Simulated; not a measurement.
# Preparing CaC2 (C2/m) as a host crystal

Before any defect goes in: CaC2 (C2/m) at rest, and how it screens a charge.

Method: plane-wave PAW DFT, r2SCAN; relaxation of the host's cell and atoms, in the first sound run; inputs show where later runs differ.

## (1) The starting structure

The structure is monoclinic, space group C2/m (No. 12). The conventional cell has a = 7.158 Å, b = 3.831 Å, c = 7.416 Å, α = 90.00°, β = 106.97°, γ = 90.00°. Nearest to Ca lie 9 C at 2.57 to 2.92 Å. C has 1 C at 1.25 Å and 4 Ca at 2.61 to 2.77 Å nearest. Nearest to C lie 1 C at 1.25 Å and 5 Ca at 2.57 to 2.92 Å. Farther neighbours are not listed.

## (2) Host cell relaxation

Cell and atoms are relaxed together, until forces and stress fall under their thresholds.

The input, cell/input.yaml:

```yaml
crystal:
  lattice:
    - [3.5788989, -1.9152936, 0.0]
    - [3.5788989, 1.9152936, 0.0]
    - [-2.1642493, 0.0, 7.0929297]
  atoms:
    - { symbol: Ca, position: [0.79740933, 0.79740933, 0.75351035] }
    - { symbol: Ca, position: [0.20259067, 0.20259067, 0.24648965] }
    - { symbol: C, position: [0.07922243, 0.07922243, 0.56430753] }
    - { symbol: C, position: [0.92077757, 0.92077757, 0.43569247] }
    - { symbol: C, position: [0.45185789, 0.45185789, 0.05825021] }
    - { symbol: C, position: [0.54814211, 0.54814211, 0.94174979] }
basis:
  ecutwfc: 500
  xc_grid: 2
hamiltonian:
  xc: r2scan
kpoints:
  mp_grid: { grid: [8, 8, 4] }
scf:
  occupations: { method: fixed }
  max_iter: 100
relax:
  f_tol: 0.005
  max_steps: 60
  cell: {}
output:
  forces: true
  stress: true
checkpoint:
  write: "../cell.run"
  compress: false
  write_wavefunctions: false
  write_every: 100000
```

Command:

```sh
$ dft run input.yaml --threads 4 --pin off --max-ram 6594MiB --backend cpu --events-out ev --progress --plain --runs-dir out
```

Numbers of over 12 decimals in the logs are rounded to 6 here.

The log of the run:

```text
[... repeated set-up lines and file paths are left out, and long positions are rounded to six places ...]
Engine: dft, aarch64-unknown-linux-gnu
Pseudopotentials: kind: paw
Pseudopotential: Ca, paw, valence charge 10, recommended cutoff 500 eV (meta_gga), Ca.paw
Pseudopotential: C, paw, valence charge 4, recommended cutoff 500 eV (meta_gga), C.paw
Functional definition: r2SCAN
  parameter k0 = 0.174
  parameter k1 = 0.065
  parameter a1 = 4.9479
  exchange = r2scan_x(k0 = k0, k1 = k1, a1 = a1)
  correlation = r2scan_c
Crystal: 6 atoms, lattice volume = 97.239 Å³
Basis set: ecut = 500 eV, 2469 PW (Γ), exchange–correlation on 60×60×120 points (8 copies of the dense FFT grid, shifted against one another)
Bands: 24, of which v1, the nominal top of the filled ones, is band 18 counted from 1 (17 counted from 0)
Symmetry: 4 space group operations
Space group: C2/m (ITA 12), of the structure as read, at distance tolerance 4.6e-5 Å
k-points: 78 of 256
Non-local potential: Ca, projectors of the file, l = 0: 3, l = 1: 2, l = 2: 2
Non-local potential: C, projectors of the file, l = 0: 2, l = 1: 2, l = 2: 1
PAW form: soft (Blöchl's): semilocal exchange-correlation on the pseudo side does not see the compensation charge
PAW frozen core: Ca, regenerated for the run's functional (the file was generated under x = pbe(κ = 0.804, μ = 0.219515), c = pbe(β = 0.066725))
PAW frozen core: C, regenerated for the run's functional (the file was generated under x = pbe(κ = 0.804, μ = 0.219515), c = pbe(β = 0.066725))
PAW one-centre angular grid: Ca, 302 points (default); XC on 160 Gauss nodes
PAW one-centre angular grid: C, 302 points (default); XC on 239 of its mesh's 2573 points in the sphere
Initial density: superposition of atomic densities (neutral atoms: chi_scale 0, normalization atom), corrected by the library's trained network
Initial wavefunctions: pseudopotential atomic-orbital guess
Functional: x = r2scan, c = r2scan; τ floored in thin density (d = 2e-4 eV/Å³)
SCF iter   1: F=—  HF=-4650.833913 eV  |F-HF|=—  |Δ(HF+E_count)|=         —  Δρ=5.87e-3  dr2=2.66e-2  dr2_τ=6.50e-1  ethr=1.77e-3  ⟨swp⟩=4.1  Hψ=7621  notcnv=0  defer=237
preconditioner: auto → Resta (q_TF=auto, 2.312 Å⁻¹)  ε∞=2.8  [insulator: Δε(μ)=2.633 eV  Ē_g=15.762 eV  n_scr=24 (ndim 8)  ℏωp=21.3 eV  f_vac=0.000  ε∞_Penn≈2.8]
SCF iter   2: F=—  HF=-4650.883270 eV  |F-HF|=—  |Δ(HF+E_count)|=   4.94e-2  Δρ=3.47e-3  dr2=7.52e-3  dr2_τ=2.63e-4  ethr=7.39e-5  ⟨swp⟩=2.9  Hψ=4001  notcnv=0  defer=310
SCF iter   3: F=—  HF=-4650.877988 eV  |F-HF|=—  |Δ(HF+E_count)|=   5.28e-3  Δρ=4.34e-4  dr2=2.54e-4  dr2_τ=6.16e-5  ethr=2.09e-5  ⟨swp⟩=3.0  Hψ=3287  notcnv=0  defer=234
automatic band count: iteration 3 solves 23 bands in place of 24: the levels show a gap, and the empty bands left out lie too high to hold charge; the band table lists the bands solved (type scf.n_extra_bands for more)
SCF iter   4: F=—  HF=-4650.878000 eV  |F-HF|=—  |Δ(HF+E_count)|=   1.19e-5  Δρ=1.61e-4  dr2=2.33e-5  dr2_τ=3.70e-6  ethr=7.05e-7  ⟨swp⟩=2.6  Hψ=3097  notcnv=0  defer=234
SCF iter   5: F=—  HF=-4650.878009 eV  |F-HF|=—  |Δ(HF+E_count)|=   8.64e-6  Δρ=3.65e-5  dr2=1.61e-6  dr2_τ=1.43e-7  ethr=6.47e-8  ⟨swp⟩=2.3  Hψ=2776  notcnv=0  defer=217
SCF iter   6: F=-4650.878010 eV  HF=-4650.878010 eV  |F-HF|=2.82e-8  |Δ(HF+E_count)|=   1.02e-6  Δρ=7.08e-6  dr2=4.96e-8  dr2_τ=3.04e-9  ethr=2.78e-10  ⟨swp⟩=3.7  Hψ=7791  notcnv=0
SCF 1 converged in 6 iterations: F = -4650.878010 eV  dr2 = 4.96e-8
  greatest PAW one-centre occupation: 0.995 electrons in one spin orbital (limit 2), on the Ca atom at site 1 (counted from 0), in its partial waves of l = 0
relax step   1: F+E_penalty+E_count = -4650.87800980 eV  Δ(F+E_penalty+E_count) = +0.000e0 eV  max|allowed force component| = 1.205e-1 eV/Å  Δτ_max = 0.0000 Å  P = -0.402 GPa  Ω = 97.239 Å³  (6 SCF iters, dr2 threshold 1.00e-7 eV, accepted)
[... the SCF cycles and remarks between the steps are left out from here to the last step ...]
relax step   2: F+E_penalty+E_count = -4650.87844577 eV  Δ(F+E_penalty+E_count) = -4.360e-4 eV  max|allowed force component| = 5.103e-2 eV/Å  Δτ_max = 0.0058 Å  P = +0.105 GPa  Ω = 96.705 Å³  energy of the carried Pulay correction = +8.965e-5 eV  (5 SCF iters, dr2 threshold 6.00e-7 eV, accepted)
relax step   3: F+E_penalty+E_count = -4650.87870928 eV  Δ(F+E_penalty+E_count) = -2.635e-4 eV  max|allowed force component| = 8.091e-3 eV/Å  Δτ_max = 0.0046 Å  P = +0.034 GPa  Ω = 96.853 Å³  energy of the carried Pulay correction = +6.472e-5 eV  (5 SCF iters, dr2 threshold 1.63e-7 eV, accepted)
relax step   4: F+E_penalty+E_count = -4650.87872538 eV  Δ(F+E_penalty+E_count) = -1.610e-5 eV  max|allowed force component| = 2.285e-3 eV/Å  Δτ_max = 0.0006 Å  P = -0.003 GPa  Ω = 96.922 Å³  energy of the carried Pulay correction = +5.317e-5 eV  (5 SCF iters, dr2 threshold 1.10e-8 eV, accepted)
Basis set: ecut = 500 eV, 2465 PW (Γ), exchange–correlation on 60×60×108 points (8 copies of the dense FFT grid, shifted against one another)
Initial wavefunctions: pseudopotential atomic-orbital guess (no wavefunctions were taken with the density)
iter 1 solved again at ethr=4.54e-8 eV; its pass at ethr=3.10e-3 eV (dr2=1.64e-5 eV) is discarded
SCF iter   1: F=—  HF=-4650.878662 eV  |F-HF|=—  |Δ(HF+E_count)|=         —  Δρ=5.71e-6  dr2=3.53e-9  dr2_τ=8.89e-9  ethr=4.54e-8  ⟨swp⟩=4.2  Hψ=13523  notcnv=0  defer=312
SCF iter   2: F=—  HF=-4650.878662 eV  |F-HF|=—  |Δ(HF+E_count)|=   2.90e-7  Δρ=3.21e-6  dr2=1.29e-9  dr2_τ=1.11e-9  ethr=9.80e-12  ⟨swp⟩=3.1  Hψ=3882  notcnv=0  defer=288
SCF iter   3: F=—  HF=-4650.878662 eV  |F-HF|=—  |Δ(HF+E_count)|=   4.02e-9  Δρ=4.27e-7  dr2=1.85e-10  dr2_τ=4.90e-11  ethr=3.57e-12  ⟨swp⟩=2.1  Hψ=2815  notcnv=0  defer=288
SCF iter   4: F=-4650.878662 eV  HF=-4650.878662 eV  |F-HF|=6.37e-12  |Δ(HF+E_count)|=  3.91e-11  Δρ=1.67e-7  dr2=1.88e-11  dr2_τ=2.78e-12  ethr=1.00e-12  ⟨swp⟩=5.0  Hψ=6276  notcnv=0
SCF 5 converged in 4 iterations: F = -4650.878662 eV  dr2 = 1.88e-11
relax step   5: F+E_penalty+E_count = -4650.87866231 eV  Δ(F+E_penalty+E_count) = +6.307e-5 eV  max|allowed force component| = 2.292e-3 eV/Å  Δτ_max = 0.0000 Å  P = -0.002 GPa  Ω = 96.922 Å³  stress off target by 2.07e-2 GPa  SCF on the basis re-selected at this cell (its energy is not comparable with the rows above)  (4 SCF iters)
basis re-selected at this cell: Δ(F+E_penalty+E_count) = +6.307e-5 eV, ΔP = +0.000 GPa vs the last step (what re-selecting the basis moved, of the pressure what is left beyond the Pulay correction that the steps carried, after the strain that the cell walked [...]
SCF converged after 4 iterations
Free energy (F): -4650.878662 eV
Harris-Foulkes:  -4650.878662 eV  (|F-HF|=6.37e-12)
Internal energy: -4650.878662 eV  (E = F + TS)
E sigma→0 (E₀):  -4650.878662 eV
Fermi energy:    4.024791 eV
--- Per-component energies (eV) ---
  E_band       = -334.062353
  E_kinetic    = 901.820329
  E_local      = -1936.524455  (includes V_loc(G=0)·N_el)
  E_nonlocal   = 237.101633
  E_hartree    = 609.053241
  E_xc         = -460.070809
  E_vxc        = -645.095265  (∫ρ·V_xc dr)
  E_paw        = -2129.366175  (= ΣΔE_a)
  E_vpaw       = -147.070654  (= ΣTr[D̂ρ^β])
  E_aug_tail   = 0.000005  (compensation charges beyond the density's cutoff)
  E_vtau       = 37.599576  (kinetic-family band-sum trace: ∫τ·v_τ [+ j·A + Jᵃ·Aᵃ] dr)
  E_ewald      = -1872.352006
  E_core_change = -0.540426  (= ΣΔE_core)
  E_smearing   = -0.000000  (= −TS)
  E_closure    = 0.000000  (closes the sum)
  Σ components = -4650.878662   (vs F -4650.878662, Δ=0.00e0)
--- Forces (eV/Å), atoms counted from 1 ---
  atom   1  Ca    -0.00072518    -0.00000000    -0.00051432
  atom   2  Ca     0.00072518     0.00000000     0.00051432
  atom   3  C     -0.00011150    -0.00000000    -0.00197241
  atom   4  C      0.00011150     0.00000000     0.00197241
  atom   5  C     -0.00089596     0.00000000    -0.00229159
  atom   6  C      0.00089596    -0.00000000     0.00229159
  max |Σ_I F_I| component: 4.34e-19 eV/Å
--- Stress (GPa, compression-positive) ---
        0.017735       0.000000       0.002498
        0.000000      -0.004175      -0.000000
        0.002498      -0.000000      -0.020573
  P = ⅓ Tr σ = -0.0023 GPa (-0.023 kbar)
--- Relaxed structure (4 steps of the walk, 4 accepted, 1 SCFs on fresh bases) ---
  F+E_penalty+E_count = -4650.87866231 eV   max|allowed force component| = 2.292e-3 eV/Å   (the final SCF, on the basis selected at the relaxed cell)
  cell:  # Å, volume = 96.9221 Å³
    - [3.580913, -1.912005, -0.000262869]
    - [3.580913, 1.912005, -0.000262869]
    - [-2.165988, 0, 7.078149]
  atoms:
    - { symbol: Ca, position: [0.796898, 0.796898, 0.753426] }
    - { symbol: Ca, position: [0.203102, 0.203102, 0.246574] }
    - { symbol: C, position: [0.079174, 0.079174, 0.564234] }
    - { symbol: C, position: [0.920826, 0.920826, 0.435766] }
    - { symbol: C, position: [0.451968, 0.451968, 0.058228] }
    - { symbol: C, position: [0.548032, 0.548032, 0.941772] }
```

Wall time 17 s (4 threads of Arm Neoverse V2, shared host); peak memory 0.56 GiB; 67 s of CPU time.

Relaxation path:

```
step  energy less that of the first step (eV)  largest force component (eV/Å)  pressure (GPa)  volume (Å³)
   1                                   0.0000                          0.1205           -0.40        97.24
   2                                  -0.0004                          0.0510            0.10        96.71
   3                                  -0.0007                          0.0081            0.03        96.85
   4                                  -0.0007                          0.0023            0.00        96.92
  5*                                  -0.0007                          0.0023            0.00        96.92
```

Relaxation steps marked * repeat the geometry before them on a plane-wave basis chosen anew for their cell, so energy and pressure can jump there.

The run keeps the 4 symmetry operations that it works with, so distortions that break them were not tested.

```csv
cell as run,before,after,change
a (Å),4.059,4.059,+0.0 %
b (Å),4.059,4.059,+0.0 %
c (Å),7.416,7.402,-0.2 %
α (°),104.91,104.96,+0.0 %
β (°),104.91,104.96,+0.0 %
γ (°),56.31,56.20,-0.2 %
volume (Å³/atom),16.21,16.15,-0.3 %
```

Numbers from this step:

- pressure: -0.002338 GPa

The cell shrank by 0.3 % in volume.

## (3) Dielectric tensors of the host

This step: plane-wave PAW DFPT, PBEsol; dielectric tensors, Born charges and zone-centre modes of the host.

The input, eps/input.yaml:

```yaml
crystal:
  lattice:
    - [3.5809127664, -1.9120049185, -0.0002628688]
    - [3.5809127664, 1.9120049185, -0.0002628688]
    - [-2.1659881082, 0.0, 7.0781492081]
  atoms:
    - { symbol: Ca, position: [0.7968976331, 0.7968976331, 0.753426043] }
    - { symbol: Ca, position: [0.2031023669, 0.2031023669, 0.246573957] }
    - { symbol: C, position: [0.0791737533, 0.0791737533, 0.5642340672] }
    - { symbol: C, position: [0.9208262467, 0.9208262467, 0.4357659328] }
    - { symbol: C, position: [0.4519675886, 0.4519675886, 0.0582277314] }
    - { symbol: C, position: [0.5480324114, 0.5480324114, 0.9417722686] }
basis:
  ecutwfc: 420
hamiltonian:
  xc: pbesol
kpoints:
  mp_grid: { grid: [7, 7, 4] }
scf:
  occupations: { method: fixed }
  max_iter: 100
phonons:
  method: dfpt
  dielectric: true
  rigid_motions: translations
```

The log of the run:

```text
[...]
Crystal: 6 atoms, lattice volume = 96.922 Å³
Basis set: ecut = 420 eV, 1897 PW (Γ), exchange–correlation on 60×60×100 points (8 copies of the dense FFT grid, shifted against one another)
Bands: 24, of which v1, the nominal top of the filled ones, is band 18 counted from 1 (17 counted from 0)
[... 1 set-up line as in the run before ...]
k-points: 99 of 196 (irreducible under 1 space group operation, time reversal used)
[...]
SCF iter   1: F=—  HF=-4573.797889 eV  |F-HF|=—  |Δ(HF+E_count)|=         —  Δρ=6.20e-3  dr2=4.52e-2  ethr=1.77e-3  ⟨swp⟩=4.2  Hψ=9715  notcnv=0  defer=318
[...]
SCF iter   9: F=-4573.787601 eV  HF=-4573.787601 eV  |F-HF|=9.09e-13  |Δ(HF+E_count)|=  1.56e-10  Δρ=1.23e-7  dr2=1.34e-11  ethr=1.00e-12  ⟨swp⟩=15.7  Hψ=19070  notcnv=0
SCF 1 converged in 9 iterations: F = -4573.787601 eV  dr2 = 1.34e-11
[...]
NSCF: frozen V_eff on 9 k-points
DFPT response loops at Γ: preconditioner auto → Resta (q_TF=auto, 2.313 Å⁻¹)  ε∞=5.2 (no band partly filled); β = 1.00, the filter's whole step (`scf.mixing.beta` (0.50) is not read by the response loops at its default; [...]
── the response to a field inside a basis, on 8×8×4 k-points: an SCF that follows is theirs, and a resumed run solves both again ──
Bands: 19, of which v1, the nominal top of the filled ones, is band 18 counted from 1 (17 counted from 0)
k-points: 72 of 256
[...]
Eigensolver: Dense (72 Hₖ)
SCF iter   1: F=—  HF=-4573.781433 eV  |F-HF|=—  |Δ(HF+E_count)|=         —  Δρ=1.69e-4  dr2=6.06e-6  ethr=1.00e-1
[...]
SCF iter   3: F=-4573.781441 eV  HF=-4573.781441 eV  |F-HF|=4.92e-8  |Δ(HF+E_count)|=   2.20e-6  Δρ=1.20e-5  dr2=3.44e-8  ethr=3.81e-9
SCF 1 converged in 3 iterations: F = -4573.781441 eV  dr2 = 3.44e-8
[...]
SCF converged after 9 iterations
Free energy (F): -4573.787601 eV
[...]
Internal energy: -4573.787601 eV  (E = F + TS)
E sigma→0 (E₀):  -4573.787601 eV
Fermi energy:    4.192009 eV
[...]
--- Band table (eV; the first three rows and the last of 99) ---
[...]
[... further k-points left out ...]
--- Phonons (Γ-DFPT): 9 representative perturbations + reference, on 99 of 196 k-points (Σ response iterations 27) ---
  k mesh reduced under 1 symmetry operation, with k and −k counted as one. Each operation leaves every solved perturbation unchanged. A smaller set is not considered because the run solves the response to a homogeneous field
  ASR residual: 4.257e-5 → 0.000e0 eV/Å²; symmetrization residual: 1.739e-6 eV/Å²
  ASR residual per site (eV/Å²): 2.58e-5 2.58e-5 4.13e-5 4.13e-5 4.26e-5 4.26e-5
  Γ frequencies (cm⁻¹): -63.57 0.00 0.00 0.00 144.95 164.88 180.28 211.41 223.31 227.77 238.32 249.01 250.57 282.34 314.24 315.69 1918.17 1928.19
  ε∞ (high-frequency dielectric tensor):
        4.167987     0.000000    -0.037498
        0.000000     3.603808    -0.000000
       -0.037498    -0.000000     4.095981
  softest optical mode at Γ: -63.57 cm⁻¹; the repairs (sum rule, projections) moved no ω² at Γ by more than (1.39 cm⁻¹)²
  Born effective charges Z* (e; rows j = field, columns β = displacement):
    site 0:
         2.26198   -0.00000    0.00878
        -0.00000    2.29347   -0.00000
         0.07898   -0.00000    2.32616
    site 1:
         2.26198   -0.00000    0.00878
        -0.00000    2.29347   -0.00000
         0.07898   -0.00000    2.32616
    site 2:
        -1.19009   -0.00000    0.10919
        -0.00000   -1.12079    0.00000
        -0.02094    0.00000   -1.16563
    site 3:
        -1.19009   -0.00000    0.10919
        -0.00000   -1.12079    0.00000
        -0.02094    0.00000   -1.16563
    site 4:
        -1.07189    0.00000   -0.11797
         0.00000   -1.17268    0.00000
        -0.05804    0.00000   -1.16053
    site 5:
        -1.07189    0.00000   -0.11797
         0.00000   -1.17268    0.00000
        -0.05804    0.00000   -1.16053
  Z* charge neutrality: 1.685e-3 e pre-enforcement
  solved inside a basis spanned on kpoints, on 8×8×4 k-points, its susceptibility summed on 10×10×6: ε∞ is read to err by 1.0e-2, Z* by 1.1e-2 e (field_mesh: kpoints solves on kpoints); Z* is corrected for what the basis lacks
  optical modes at Γ without the LO–TO term, one row a degenerate level:
      ω (cm⁻¹)  modes    IR ((D/Å)²/amu)
        -63.57      1             0.0000
        144.95      1             0.0000
        164.88      1             0.0000
        180.28      1             0.0000
        211.41      1             0.0000
        223.31      1             4.6447
        227.77      1             2.5597
        238.32      1            16.6891
        249.01      1            11.5197
        250.57      1             0.0000
        282.34      1            13.0886
        314.24      1             0.0000
        315.69      1             0.1524
       1918.17      1             0.0000
       1928.19      1             0.0000
  optical modes at Γ + LO–TO along q̂ = [1.0000, 0.0000, 0.0000]:
      ω (cm⁻¹)  modes    IR ((D/Å)²/amu)
        -63.57      1             0.0000
        144.95      1             0.0000
        164.88      1             0.0000
        180.28      1             0.0000
        211.41      1             0.0000
        223.31      1             4.6447
        228.88      1             4.1060
        249.01      1            11.5197
        250.57      1             0.0000
        254.42      1            12.7438
        314.24      1             0.0000
        315.18      1             0.0264
        394.02      1            15.6136
       1918.17      1             0.0000
       1928.19      1             0.0000
  optical modes at Γ + LO–TO along q̂ = [0.0000, 1.0000, 0.0000]:
      ω (cm⁻¹)  modes    IR ((D/Å)²/amu)
        -63.57      1             0.0000
        144.95      1             0.0000
        164.88      1             0.0000
        180.28      1             0.0000
        211.41      1             0.0000
        227.77      1             2.5597
        230.36      1             0.0449
        238.32      1            16.6891
        250.57      1             0.0000
        282.34      1            13.0886
        314.24      1             0.0000
        315.69      1             0.1524
        396.88      1            16.1195
       1918.17      1             0.0000
       1928.19      1             0.0000
  optical modes at Γ + LO–TO along q̂ = [0.0000, 0.0000, 1.0000]:
      ω (cm⁻¹)  modes    IR ((D/Å)²/amu)
        -63.57      1             0.0000
        144.95      1             0.0000
        164.88      1             0.0000
        180.28      1             0.0000
        211.41      1             0.0000
        223.31      1             4.6447
        229.02      1             2.5322
        249.01      1            11.5197
        250.57      1             0.0000
        269.66      1            13.4074
        314.24      1             0.0000
        315.60      1             0.1007
        390.77      1            16.4495
       1918.17      1             0.0000
       1928.19      1             0.0000
```

It took 86 s on 4 threads; peak memory 1.2 GiB; 5.5 min of CPU time.

## (4) Results

* primitive cell vectors, lengths: 4.059, 4.059, 7.402 Å

What this shows: An imaginary zone-centre mode shows that the symmetric cell is unstable. The k-mesh can miss the band edges, so this gap is an upper bound at this level. All at zero temperature.

[Logs are printed without paths, hosts, clocks, repeated set-up lines and the standing remarks that a program may print on its own settings, such as how far it seeks lower states.]

[Hosts, paths, dates, database ids (printed as entryN), source tags and the programs' standing remarks are cut or masked in the printed files.]

[Runs of the host that timed out are not shown.]

[For some hosts the program warned that the k-mesh of the response run may be too coarse for force constants and the static dielectric constant; such warnings are not always shown.]
